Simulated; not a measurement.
# V_C (+3) in a 80-atom cell of MgB2C2 (Pnnm), part 3 of 3

Wanted: the geometry of V_C at charge +3 in MgB2C2 (Pnnm), and the states that it brings. We take a cell of 80 host atoms with 1 C taken out.

Plane-wave PAW DFT, PBEsol; relaxation and single points of a defect supercell at fixed charge in a uniform background.

So far: Starting point; Relaxation, PBEsol; Levels and charges at this geometry.

**4. A twin run**

Level of this step: plane-wave PAW DFT, PBEsol; relaxation of a defect supercell at fixed charge, one choice changed.

The first relaxation is repeated from another random start, with a change in its input.

The input, qp3_M1.try0/input.yaml:

```yaml
crystal:
  lattice:
    - [4.61704896, 7.1710112, 0.0]
    - [-4.61704896, 7.1710112, 0.0]
    - [0.0, 0.0, 2.76589616]
  atoms:
    - { symbol: Mg, position: [0.0, 0.5, 0.5] }
    - { symbol: Mg, position: [0.5, 0.0, 0.5] }
    - { symbol: Mg, position: [0.0, 0.0, 0.0] }
    - { symbol: Mg, position: [0.5, 0.5, 0.0] }
    - { symbol: B, position: [0.30686491, 0.42274145, 0.5] }
    - { symbol: B, position: [0.80686491, 0.92274145, 0.5] }
    - { symbol: B, position: [0.19313509, 0.07725855, 0.5] }
    - { symbol: B, position: [0.69313509, 0.57725855, 0.5] }
    - { symbol: B, position: [0.42274145, 0.80686491, 0.0] }
    - { symbol: B, position: [0.92274145, 0.30686491, 0.0] }
    - { symbol: B, position: [0.07725855, 0.69313509, 0.0] }
    - { symbol: B, position: [0.57725855, 0.19313509, 0.0] }
    - { symbol: C, position: [0.00257364, 0.21824658, 0.5] }
    - { symbol: C, position: [0.50257364, 0.71824658, 0.5] }
    - { symbol: C, position: [0.49742636, 0.28175342, 0.5] }
    - { symbol: C, position: [0.99742636, 0.78175342, 0.5] }
    - { symbol: C, position: [0.21824658, 0.50257364, 0.0] }
    - { symbol: C, position: [0.71824658, 0.00257364, 0.0] }
    - { symbol: C, position: [0.28175342, 0.99742636, 0.0] }
    - { symbol: C, position: [0.78175342, 0.49742636, 0.0] }
  supercell: [1, 1, 4]
  defects: [{ vacancy: 54 }]
total_charge: 3
basis:
  ecutwfc: 420
  xc_grid: 2
hamiltonian:
  xc: pbesol
kpoints:
  mp_grid: { grid: [1, 1, 1] }
magnetization:
  spin_polarized: true
  initial_magnetization: 1
  spin_locking: { lock_magnetization: hard }
scf:
  occupations: { method: fixed }
  max_iter: 60
output:
  forces: true
  charged_corrections:
    epsilon: [10.49, 6.47, 9.37]
    static_epsilon: [15.98, 10.31, 13.23]
    defect_position: [0.497092, 0.282568, 0.625]
relax:
  f_tol: 0.02
  max_steps: 40
  random_displacement: { amplitude: 0.15, seed: 6966 }
```

Launch:

```bash
> dft run input.yaml --threads 4 --pin off --max-ram 6594MiB --backend cpu --events-out ev --progress --plain --runs-dir out
```

Numbers of over 12 decimals in the logs are rounded to 6 here.

The log of the run:

```text
[...]
Crystal: 79 atoms, lattice volume = 732.606 Å³
Basis set: ecut = 420 eV, 14317 PW (Γ), exchange–correlation on 120×120×150 points (8 copies of the dense FFT grid, shifted against one another)
Bands: 268, of which v1, the nominal top of the filled ones, is band 189 counted from 1 (188 counted from 0)
Symmetry: 1 space group operations
k-points: 1
[...]
Starting moments: Σ|m| = 1 μB on 79 of 79 sites
[...]
SCF iter   1: F=—  HF=-43178.944136 eV  |F-HF|=—  |Δ(HF+E_count)|=         —  Δρ=6.09e-2 (↑6.04e-2 ↓6.09e-2)  dr2=1.33e2  dr2_m=6.76e-2  M=1.000 μB ∫|m|=1.007 μB  β_m=0.30  ethr=3.10e-3  ⟨swp⟩=5.0  Hψ=1738  notcnv=0  defer=152
[...]
SCF iter  13: F=-43136.231238 eV  HF=-43136.231238 eV  |F-HF|=9.09e-8  |Δ(HF+E_count)|=   2.21e-7  Δρ=2.88e-6 (↑1.39e-6 ↓2.88e-6)  dr2=1.61e-7  dr2_m=1.68e-8  M=1.000 μB ∫|m|=1.131 μB  ethr=8.68e-11  ⟨swp⟩=2.0  Hψ=921  notcnv=0
SCF 1 converged in 13 iterations: F = -43136.231238 eV  dr2 = 1.61e-7
[...]
relax step   1: F+E_penalty+E_count = -43136.23123800 eV  Δ(F+E_penalty+E_count) = +0.000e0 eV  max|allowed force component| = 1.213e1 eV/Å  Δτ_max = 0.0000 Å  (13 SCF iters, dr2 threshold 1.00e-5 eV, accepted)
[...]
relax step   2: F+E_penalty+E_count = -43153.79521718 eV  Δ(F+E_penalty+E_count) = -1.756e1 eV  max|allowed force component| = 4.400e0 eV/Å  Δτ_max = 0.1949 Å  (7 SCF iters, dr2 threshold 1.00e-4 eV, accepted)
[...]
relax step   5: F+E_penalty+E_count = -43159.20279428 eV  Δ(F+E_penalty+E_count) = -9.082e-2 eV  max|allowed force component| = 1.504e-1 eV/Å  Δτ_max = 0.0599 Å  (8 SCF iters, accepted)
[...]
relax step  10: F+E_penalty+E_count = -43159.20775596 eV  Δ(F+E_penalty+E_count) = +9.629e-3 eV  max|allowed force component| = 1.559e-1 eV/Å  Δτ_max = 0.0128 Å  (7 SCF iters, rejected (line search))
[...]
relax step  11: F+E_penalty+E_count = -43159.21847325 eV  Δ(F+E_penalty+E_count) = -1.088e-3 eV  max|allowed force component| = 1.937e-2 eV/Å  Δτ_max = 0.0042 Å  (7 SCF iters, accepted)
NSCF: frozen V_eff on 1 k-points
[...]
SCF converged after 7 iterations
[...]
Magnetization: 1.0000 μB (189.0000 up, 188.0000 down)
Absolute magnetization: 1.1319 μB (∫|ρ↑−ρ↓|, with the PAW one-centre terms)
[...]
Per-site moments (μB) at R_I (Å): [(-0.000392431, 0.948693), (-0.000409624, 0.952371), (-0.000409678, 0.947364), [... 76 left out ...]
Free energy (F): -43159.218473 eV
[...]
Internal energy: -43159.218473 eV  (E = F + TS)
E sigma→0 (E₀):  -43159.218473 eV
Fermi energy:    7.661690 (↑ 7.661690, ↓ 7.588118) eV
[...]
--- Forces (eV/Å), atoms counted from 1 ---
  atom   1  Mg    -0.00069585    -0.00362459    -0.00142504
  atom   2  Mg    -0.00070724    -0.00032783    -0.00010438
  [... 39 atoms left out ...]
  atom  42  Mg    -0.00158120    -0.00367267    -0.00070050
  [... 1 atom left out ...]
  atom  44  Mg     0.00063190    -0.00007688    -0.00008537
  atom  45  B      0.00040326    -0.01357332    -0.00342661
  [... 6 atoms left out ...]
  atom  52  B     -0.00430578     0.00508232    -0.00551081
  [... 3 atoms left out ...]
  atom  56  C     -0.00392965     0.01112787    -0.00551220
  atom  57  C     -0.00562989     0.00665733     0.00972382
  [... 5 atoms left out ...]
  atom  63  Mg    -0.00101116     0.00215539     0.00340397
  [... 7 atoms left out ...]
  atom  71  B      0.01017036     0.00450444     0.00793163
  [... 4 atoms left out ...]
  atom  76  C     -0.00706732     0.00828638     0.00416073
  atom  77  C     -0.00211114     0.00966244    -0.01914682
  [... 2 atoms left out ...]
  max |Σ_I F_I| component: 1.53e-4 eV/Å
[...]
--- Band table (eV) ---
[...]
--- Relaxed structure (11 steps of the walk, 8 accepted, 0 SCFs on fresh bases) ---
  F+E_penalty+E_count = -43159.21847325 eV   max|allowed force component| = 1.937e-2 eV/Å
  atoms:
    - { symbol: Mg, position: [-0.000445, 0.499209, 0.124855] }
    - { symbol: Mg, position: [0.501317, -0.000886, 0.124845] }
    [... 39 atoms left out ...]
    - { symbol: Mg, position: [0.499828, 0.004017, 0.624855] }
    [... 1 atom left out ...]
    - { symbol: Mg, position: [0.498211, 0.499079, 0.499507] }
    - { symbol: B, position: [0.296622, 0.432785, 0.624860] }
    [... 6 atoms left out ...]
    - { symbol: B, position: [0.591797, 0.184726, 0.482768] }
    [... 3 atoms left out ...]
    - { symbol: C, position: [0.221951, 0.498097, 0.500045] }
    - { symbol: C, position: [0.720073, 0.003651, 0.500945] }
    [... 5 atoms left out ...]
    - { symbol: Mg, position: [0.498239, 0.499058, 0.750209] }
    [... 7 atoms left out ...]
    - { symbol: B, position: [0.591567, 0.184875, 0.766730] }
    [... 4 atoms left out ...]
    - { symbol: C, position: [0.221952, 0.498125, 0.749643] }
    - { symbol: C, position: [0.720006, 0.003741, 0.748696] }
    [... 2 atoms left out ...]
```

It took 73 s on 4 threads of Arm Neoverse V2, shared host; peak memory 1.3 GiB.

The change under test: another random start. Keys that steer the run, such as step limits, occupations and the start, can differ too, as the input shows.

The steps of the relaxation:

```csv
step,energy less that of the first step (eV),largest force component (eV/Å)
1,0.0000,12.1257
2,-17.5640,4.3998
3,-22.8807,0.3999
4,-22.7329,0.9634
5,-22.9716,0.1504
6,-22.9782,0.0749
7,-22.9819,0.0462
8,-22.9812,0.1200
9,-22.9861,0.0288
10,-22.9765,0.1559
11,-22.9872,0.0194
```

Relaxation steps 4, 8, 10 were tried and not accepted.

The atoms that moved most (Å, from the sites as typed, ahead of the random displacement, the mean shift of all atoms taken out):

```csv
atom,dx,dy,dz,length
B52,0.096,0.052,-0.189,0.219
B71,0.094,0.052,0.186,0.215
B45,-0.103,0.007,0.000,0.104
C35,-0.015,0.053,-0.017,0.058
C78,-0.002,0.058,0.001,0.058
C74,-0.015,0.053,0.015,0.058
Mg43,0.050,0.026,-0.012,0.057
C58,-0.002,0.057,-0.001,0.057
```

With the change (another random start) the relaxation ends 0.000 eV above the first, level with it.

From the caveats of place-levels on the PBEsol run of this state at a 2×2×2 shifted mesh, each cut to its opening words:

- charge +3 (1 μB): how wide its charge is, is not read beside other atoms or cores, and a band state would take no correction
- charge +3 (1 μB): a band-filling correction moves a carrier to the host's band edge, which changes its energy by -0.753 eV
- charge +3 (1 μB): its alignment with the host at atomic sites is doubtful: the mean over the far sites moves by +0.0842 eV from their farther parts to their nearer, more than [...]
- charge +3 (1 μB): the host's ions (past the first shell or, of a walk that freed a part, those that it held) aren't shown at rest: they stand up to 0.067 Å off their sites, 0.31 [...]
- charge +3 (1 μB): its displacements don't fall off away from the defect: farther atoms stand 0.025 Å off the host's places
- charge +3 (1 μB): its moments are held at its close (magnetization.spin_locking), by a field of 0.039 eV a Bohr magneton, and its energy and levels are of the state that this [...]

The relaxation ends 291 meV an atom lower than the displaced start, with a largest force component of 0.019 eV/Å.

**5. Summary of results**

```json
{
  "charge": "+3",
  "total moment": "1.00 μB, locked in the input",
  "energy gained in the first finished relaxation of this state as set up": "3.06 eV, from the randomly displaced start",
  "largest displacement from the ideal sites": "0.22 Å",
  "atoms nearest to the centre": "B 1.67, B 1.79, B 1.80, Mg 2.32, Mg 2.33, Mg 2.35 Å",
  "states at the filling edge": "highest filled above lowest empty"
}
```

What this shows: At charge +3 the cell relaxes by 3.06 eV from its start (a figure that depends in part on that start) in its first finished relaxation; after the last one (PBEsol) atoms stand up to 0.22 Å from the ideal sites. place-levels (PBEsol) holds charge +3 at 1 μB, and puts (+4/+3) at -0.15 eV (with band filling) and (+3/+2) at -0.03 eV (with band filling) above the valence top, with a gap of 1.27 eV. The energy fell by 3.060 eV from the randomly displaced start; against the sites as typed, B71 ends farthest off, by 0.22 Å, once the mean shift is taken out. Under PBEsol at a 2×2×2 shifted mesh, the highest filled level lies above the lowest empty one, over k-points or spin channels, under a smearing of 0.01 eV. Under PBEsol at a 2×2×2 shifted mesh, the place-levels run that reads this state adds a band-filling term of -0.75 eV, which it does where it finds carriers beyond a band edge of the host. Under PBEsol the spin or a carrier reads as spread out; as far as it is, those hyperfine couplings shrink as the cell grows and aren't those of a centre alone. With the change (another random start) the relaxation ends 0.000 eV above the first, level with it. Keep in mind: the images are only 8.5 Å apart; PBEsol makes the gap too small and tends to spread out bound carriers; force components of up to 0.38 eV/Å remain in a run at the final settings.

[Logs are printed without paths, hosts, clocks, repeated set-up lines and the standing remarks that a program may print on its own settings, such as how far it seeks lower states.]

[Hosts, paths, dates, database ids (printed as entryN), source tags and the programs' standing remarks are cut or masked in the printed files.]

[A defect's name tells the site on which it was built; relaxed atoms can leave that site.]

[For some hosts the program warned that the k-mesh of the response run may be too coarse for force constants and the static dielectric constant; such warnings are not shown here.]
